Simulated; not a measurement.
# Monolayer MnIn2Se4: surface electronic structure, part 3 of 5

How far below the vacuum do the levels of monolayer MnIn2Se4 lie, and where along the normal do they sit? Spin–orbit coupling is left out of the bands unless a step names it.

DFT, LDA, plane-wave PAW, default files, scalar-relativistic.

So far, work function, lower face (eV): step 3 (relaxation) 4.46.

## Step 4: Bands by layer (continued)

A(k,E), total, spin up over k along the path and E. Zero: Fermi level.

Ten even steps from '_' (0.0 eV⁻¹) to '@' (9.4 eV⁻¹), each cell a mean:
```
____....__..::::::----......::----::........::::........____
________::::::--::::::--------::..........__________________
......____....::::--............::....______________........
____________________..______....______..............________
------::....__________......________________________..::----
______......----::::::::--::::....::::..............::..____
________________..--::::::::::----......::......::..________
____..........----::::..__..::::::----::::::::::........____
--::______......::............::::____....::..::..______::--
____..::--::....______......______......__..::::::----..____
::..::....::--::----------==--::::::::----::::::....__....::
::::--------------======--====++++==--::::::::::::----::::::
++++**++++==------++**@@@@@@##++==--==++++==++++++++++**++++
==--::::::--====++--==::....======++++==--::::::----------==
----------==----++==..______..--==--==++******##**==--------
::::::------==++::::::--------::----::::....____..::----::::
======----::..____....::::::....____................::--====
______________....______________....______..............____
____________..______________________....____________________
______......____..................______....________________
------::........__________________..................::------
____________________________________________..........______
```
Columns: k along the path (Å⁻¹) from 0 to 2.35; rows upwards: E (eV) from -7.7 to 3.7.

A(k,E), total, spin dn over k along the path and E. Zero: Fermi level.

Values in eV⁻¹, 12 rows by 16 columns, each cell a mean:
```
0.2 1.0 1.4 2.2 2.4 3.2 4.9 4.1 2.4 1.3 1.1 1.0 1.0 1.0 1.0 0.2
2.1 1.9 1.9 2.6 3.9 3.7 1.7 2.7 4.2 3.3 2.4 1.6 1.4 1.8 1.9 2.1
4.1 3.9 3.8 3.8 2.7 2.2 2.7 2.5 2.2 3.0 3.5 4.1 3.9 3.4 3.8 4.1
2.1 2.2 2.1 1.8 2.2 1.4 1.0 1.2 1.8 2.2 2.2 2.4 2.5 2.9 2.4 2.1
0.1 0.1 0.1 0.1 0.2 1.0 1.4 1.1 0.5 0.1 0.2 0.3 0.3 0.2 0.1 0.1
1.1 1.2 1.0 1.1 1.3 1.8 2.2 2.2 2.0 2.1 2.1 2.2 2.1 1.5 1.1 1.1
2.9 3.1 3.3 4.0 4.2 6.0 7.6 6.9 4.6 3.3 2.8 2.1 2.1 2.5 3.0 2.9
2.9 3.0 2.8 3.0 3.9 2.3 0.4 1.3 3.4 3.6 3.6 3.7 3.8 2.8 2.7 2.9
2.0 2.4 2.8 2.1 1.0 0.7 1.0 0.9 0.5 1.2 1.4 1.2 1.5 2.4 2.3 2.1
1.4 0.8 0.2 0.7 1.0 0.4 0.1 0.2 0.8 1.0 0.6 1.0 1.1 1.0 1.0 1.2
0.2 0.8 1.1 1.0 0.9 0.9 0.9 0.9 0.9 0.9 1.0 1.1 0.8 0.8 0.6 0.2
1.7 1.2 0.9 0.5 0.1 0.1 0.1 0.1 0.1 0.2 0.9 1.0 1.2 1.3 1.5 1.8
```
Columns: k along the path (Å⁻¹) from 0 to 2.35; rows upwards: E (eV) from -7.7 to 3.7.

A(k,E), top over k along the path and E. Zero: Fermi level.

Ten even steps from '_' (0.0 eV⁻¹) to '@' (7.4 eV⁻¹), each cell a mean:
```
______________........::..::..........__........____________
________________....--========::..__________________________
__________....::====----------====--....____________________
::::::::::::::::::....______....::::----::::::::::::::::::::
----------::----..________________::--::--==------======----
--------======--====++**##**++====----==============::------
::::::....______..::----::::----::..____....__........::::::
__............--::....______......----::::::::::::......____
--::______......::..__________..::____....::..::..______::--
__..::--====--::__________________::::..__..::::::----....__
--------::::::::::::::::::--::::::::--======------::::------
----======----------::......::========================------
++++++++++========**##@@@@@@%%++==--======--========++++++++
++==--::::::--==--::::..__..::::==----......::::::::::--==++
----======--------::..______..::------======--::::----------
::::::::::::::--::----======----::::::::......::....::::::::
............______________________________....::............
____________________________________________________________
____________________________________________________________
____________________________________________________________
____________________________________________________________
____________________________________________________________
```
Columns: k along the path (Å⁻¹) from 0 to 2.35; rows upwards: E (eV) from -7.7 to 3.7.

A(k,E), middle over k along the path and E. Zero: Fermi level.

Ten even steps from '0' (0.0 eV⁻¹) to '9' (5.3 eV⁻¹), each cell a mean:
```
000002322332113331012222322100
000011243123332112321000000000
000000113410001232100000001000
110000000132014200111211110001
333211100002320000000000001233
011222232211011122211111112210
000000111111111111222111221000
000000001112121111001111100000
000000000010101000000000000000
000000000001110000000000010000
111001113456565444443433310011
123334556679998643211111123321
333233322444444444333222222233
222222233330002334432221222222
222211014200000121245566532222
111113540000000012100000133211
555653100111111100122100012455
000000011000000012000233321100
000001200000000000220000000000
000331011222222221002321100000
554222210000000001222112234555
000000000000000000000011111000
```
Columns: k along the path (Å⁻¹) from 0 to 2.35; rows upwards: E (eV) from -7.7 to 3.7.

A(k,E), bottom over k along the path and E. Zero: Fermi level.

Ten even steps from '0' (0.0 eV⁻¹) to '9' (6.6 eV⁻¹), each cell a mean:
```
002310123442124430000000012200
001245322135553221100000000000
222111233200000122210000013222
110000000000000000012222210011
122233100000000000000000002321
000000331000000001222111221000
000000002210000132212222210000
000000000221012210000000000000
000000000012221000000000000000
000000000001110000000000000000
000000000000100000000000000000
001111111222122221100000000000
332111112459996542222222222233
222222355340004433443433332222
000014313200000132233344430000
012431220000000001000000024310
443210000121111100010000000244
000000011000000012000000000000
000001100000000000110000000000
000110001111111110001110000000
333222110000000000122211112333
000000000000000000000022221000
```
Columns: k along the path (Å⁻¹) from 0 to 2.35; rows upwards: E (eV) from -7.7 to 3.7.

Peaks of A(k,E) at the labelled points: for each region the eleven nearest the zero at most, each over 6 % of that point's highest, and the highest may be left out; weight and spread sum the levels within three half widths or 0.3 eV, so near peaks share levels. Peaks of the spectral function, the first 40 of 132 rows:

```
point  weight on  E (eV)  A (1/eV)  weight near the peak  rms spread of levels (eV)
    K      total   -1.86     6.979                     1                          0
    K      total   -1.56     6.764                     2                       0.15
    K      total   -0.88     6.588                     1                          0
    K      total    -0.5     6.557                     1                          0
    K      total    0.34     6.577                     1                          0
    K      total    0.76     6.681                     2                      0.137
    K      total    1.02     6.935                     2                      0.137
    K      total     1.4     8.477                     4                      0.078
    K      total    1.56     15.72                     5                      0.104
    K      total     1.7     9.009                     5                      0.151
    K      total    1.94     7.142                     2                      0.114
    K        top   -2.76     7.731                 2.093                      0.098
    K        top   -2.18     6.694                 1.192                      0.028
    K        top   -1.86     4.414                  0.63                          0
    K        top   -1.56     5.496                 1.458                      0.148
    K        top   -0.88     4.188                 0.631                          0
    K        top    -0.5     6.185                 0.956                          0
    K        top    0.34     6.238                 0.962                          0
    K        top    0.76     5.168                 1.406                      0.136
    K        top    1.02     4.232                 1.406                      0.136
    K        top    1.52     7.071                 1.704                      0.063
    K        top    1.94     5.087                 0.901                      0.082
    K     middle   -2.24     3.321                 0.523                      0.015
    K     middle   -1.86     1.316                 0.189                          0
    K     middle   -1.56     0.797                 0.302                      0.145
    K     middle   -0.88     1.312                 0.203                          0
    K     middle    0.76     0.578                 0.298                       0.12
    K     middle    1.02     1.514                 0.298                       0.12
    K     middle     1.4     3.865                 1.073                      0.092
    K     middle    1.58     3.028                 1.271                       0.12
    K     middle     1.7     1.801                 0.841                      0.138
    K     middle    1.94     1.085                 0.343                      0.112
    K     middle    2.62     1.447                 0.287                      0.027
    K     bottom   -5.02     4.513                 1.844                      0.134
    K     bottom   -4.78     4.697                 1.876                      0.153
    K     bottom    -4.6     2.669                  1.12                      0.093
    K     bottom   -4.08     0.618                 0.218                      0.114
    K     bottom   -3.88     0.867                 0.227                      0.128
    K     bottom   -3.12     3.773                 1.574                      0.128
    K     bottom   -2.88     5.671                 1.849                      0.161
```

The DOS has structure finer than the step of the table below, so its rows give means over 1 eV, whole bins alone (the curve runs from -17.8 to 3.83 eV). Peaks (eV: height): total -15.5: 26.4, -15.1: 26.7, -2.6: 9.17, 0.9: 7.48; Se 4p -6.7: 2.04, -3.4: 5.39, -2.5: 5.83, -1.6: 3.76; Mn 3d -2.7: 2.85, 0.9: 3.62, 1.4: 2.61, 2.0: 1.71; Se 4s -15.8: 1.13, -13.3: 3.59, -12.8: 4.05, -12.4: 3.86; In 5s -13.9: 0.247, -7.2: 1.50, -6.7: 1.75, 0.8: 1.28.

* holds the states left over by the projection beside any projected weight of its own. Table of DOS by E, zero at the Fermi level; means over each step; 7 of 9 lines; values in states/eV/cell:

```
E (eV)   total    Se 4p    Mn 3d   Se 4s    In 5s    In 5p    Mn 4s
   -17       0        0        0       0        0        0        0
   -16    6.36   0.0362   1.4e-4   0.401   0.0121   0.0515   5.2e-4
   -15    13.7   0.0646   7.0e-4   0.205   0.0137   0.0251  0.00260
   -14    2.12   0.0253  0.00284    1.42    0.191    0.271   0.0188
   -13    4.48   0.0246   0.0268    3.32   0.0669    0.459    0.102
   -12    1.37  0.00393   0.0383    1.24  0.00164  0.00751   0.0560
   -11       0        0        0       0        0        0        0
   -10       0        0        0       0        0        0        0
    -9       0        0        0       0        0        0        0
    -8  0.0117  0.00565   1.4e-5  9.0e-5  0.00533   4.9e-4   4.4e-6
    -7    2.76     1.33   0.0109   0.102     1.21   0.0718  0.00601
    -6   0.843    0.404  0.00647  0.0659    0.339   0.0162  0.00392
    -5    2.99     1.93    0.131  0.0816    0.149    0.546    0.117
    -4    6.22     3.98     1.08  0.0568   0.0608    0.835    0.146
    -3    7.52     4.87     1.79  0.0822   0.0553    0.586   0.0509
    -2    5.55     3.69     1.52  0.0562   0.0350    0.150   0.0137
    -1    1.88     1.10    0.609  0.0260   0.0406   0.0270   0.0202
     0    2.60     1.19    0.609  0.0883    0.423    0.167   0.0210
     1    5.29     1.34     2.39   0.113    0.905    0.290   0.0173
     2    3.40    0.658     1.35   0.142    0.181    0.806   0.0360
     3    3.13    0.565    0.164   0.174   0.0849     1.67    0.109
```

Simulated valence spectra by photon energy, shown to 13 eV, since a deeper line would dwarf them at some energies; the 100 % can be that line's tail at the edge; this run's widths, added to any smearing of the DOS itself: Gaussian 0.1 eV, Lorentzian 0.2 eV plus 0.03 an eV of depth. Intensity against binding energy, zero at the Fermi level; values in % of the maximum within 13 eV:

```
binding energy (eV)  21.2 eV  60 eV  1486.7 eV  5950 eV
               -1.0     1.47   1.46       1.89     1.18
               -0.5     2.69   2.49       3.04     1.95
                0.0     16.1   13.3       15.6     11.0
                0.5     25.6   22.4       23.1     15.0
                1.0     28.1   28.8       24.0     14.2
                1.5     62.2   49.2       53.5     32.2
                2.0     66.1   66.2       60.1     36.5
                2.5     98.5   95.5       89.2     54.8
                3.0     80.6   74.3       77.0     49.8
                3.5     80.7   57.7       80.1     54.5
                4.0     67.9   46.6       67.8     46.6
                4.5     46.8   24.9       49.3     35.5
                5.0     30.5   10.0       36.7     29.3
                5.5     12.1   4.57       17.6     15.7
                6.0     8.05   3.05       14.8     14.8
                6.5     13.3   3.41       25.8     28.0
                7.0     14.3   3.20       28.8     32.0
                7.5     5.30   2.08       12.0     12.2
                8.0     1.76   1.77       5.68     4.57
                8.5     1.03   1.82       4.89     3.43
                9.0    0.729   1.98       5.04     3.32
                9.5    0.559   2.24       5.65     3.64
               10.0    0.449   2.63       6.71     4.37
               10.5    0.371   3.21       8.44     5.72
               11.0    0.314   4.13       11.4     8.36
               11.5        -   5.83       17.9     14.9
               12.0        -   10.6       40.4     41.3
               12.5        -   20.3       84.3     90.8
```

Maxima picked by a test of local sharpness, so broad peaks and shoulders can be missing; peaks within 0.45 eV of a curve's cut are left out. Valence peaks, by row:

```
photon energy (eV)  binding energy (eV)  height (% of the maximum within 13 eV)  main shell  its share (%)
              21.2                 6.75                                   16.49       Se 4p          95.85
              21.2                  3.6                                    81.5       Se 4p          75.22
              21.2                 2.55                                     100       Se 4p           67.7
              21.2                  1.6                                   65.24       Se 4p          75.99
              21.2                 0.25                                   34.01       Se 4p          74.28
                60                15.15                                   382.4       In 4d          99.84
                60                 3.65                                   59.77       Mn 3d          91.72
                60                  2.6                                     100       Mn 3d          94.69
                60                 1.55                                   50.22       Mn 3d          91.37
                60                 0.25                                   27.62       Mn 3d          91.34
              1487                15.25                                   766.1       In 4d           98.7
              1487                13.35                                   102.2       In 4d          50.97
              1487                 6.75                                   32.26       Se 4p          53.14
              1487                  3.5                                   80.23       Se 4p          77.52
              1487                 2.55                                   90.36       Se 4p          74.84
              1487                  1.6                                   57.17       Se 4p          79.97
              1487                 0.25                                   30.84       Se 4p          72.68
              5950                 15.3                                   286.1       In 4d          94.82
              5950                12.85                                     100       Se 4s          82.08
              5950                 6.75                                   35.57       In 5s          49.68
              5950                 3.45                                    54.7       Se 4p          81.13
              5950                 2.55                                   55.39       Se 4p           86.2
              5950                 0.25                                   20.66       Se 4p          71.97
```

From the Fermi level. The planar mean, electrostatic potential by z:

z (Å), planar mean, electrostatic potential (eV) and a bar from the least value:
```
      0.0       4.96 #############################
      0.5       4.74 ############################
      1.0       4.52 ############################
      1.5       4.46 ############################
      2.0       4.46 ############################
      2.5       4.46 ############################
      3.0       4.46 ############################
      3.5       4.46 ############################
      4.0       4.45 ############################
      4.5       4.45 ############################
      5.0       4.44 ############################
      5.5       4.40 ############################
      6.0       4.23 ###########################
      6.5       3.50 ##########################
      7.0       0.35 ####################
      7.5      -2.92 #############
      8.0      -6.15 ######
      8.5      -8.86 #
      9.0      -6.66 #####
      9.5      -1.93 ###############
     10.0       1.91 #######################
     10.5       0.97 #####################
     11.0      -1.51 ################
     11.5      -2.48 ##############
     12.0      -4.39 ##########
     12.5      -6.30 ######
     13.0      -6.92 #####
     13.5      -5.68 #######
     14.0      -2.78 #############
     14.5      -1.05 #################
     15.0       2.48 ########################
     15.5       2.46 ########################
     16.0      -3.65 ###########
     16.5      -9.35 
     17.0      -6.64 #####
     17.5      -0.97 #################
     18.0       3.73 ##########################
     18.5       5.10 #############################
     19.0       5.43 ##############################
     19.5       5.51 ##############################
     20.0       5.53 ##############################
     20.5       5.53 ##############################
     21.0       5.53 ##############################
     21.5       5.53 ##############################
     22.0       5.53 ##############################
     22.5       5.53 ##############################
     23.0       5.53 ##############################
     23.5       5.51 ##############################
     24.0       5.31 ##############################
     24.5       5.09 #############################
```

Cost of the run (SCF, states at listed k-points and DOS, LDA, spin-polarised, MnIn2Se4, 7 atoms, k-mesh 12×12×1, cutoff 420 eV): 2.1 min of wall time on 4 threads of Arm Neoverse V1, shared host.

(Continued in part 4 of 5.)

[Logs are printed without paths, hosts, clocks, repeated set-up lines and the standing remarks that a program may print on its own settings, such as how far it seeks lower states.]

[Hosts, paths, dates, database ids (printed as entryN), source tags and the programs' standing remarks are cut or masked in the printed files.]

[Maps of the electrostatic potential energy from the program leave out the sawtooth potential of an applied field or a dipole correction, so their vacuum need not be flat; work functions include it.]
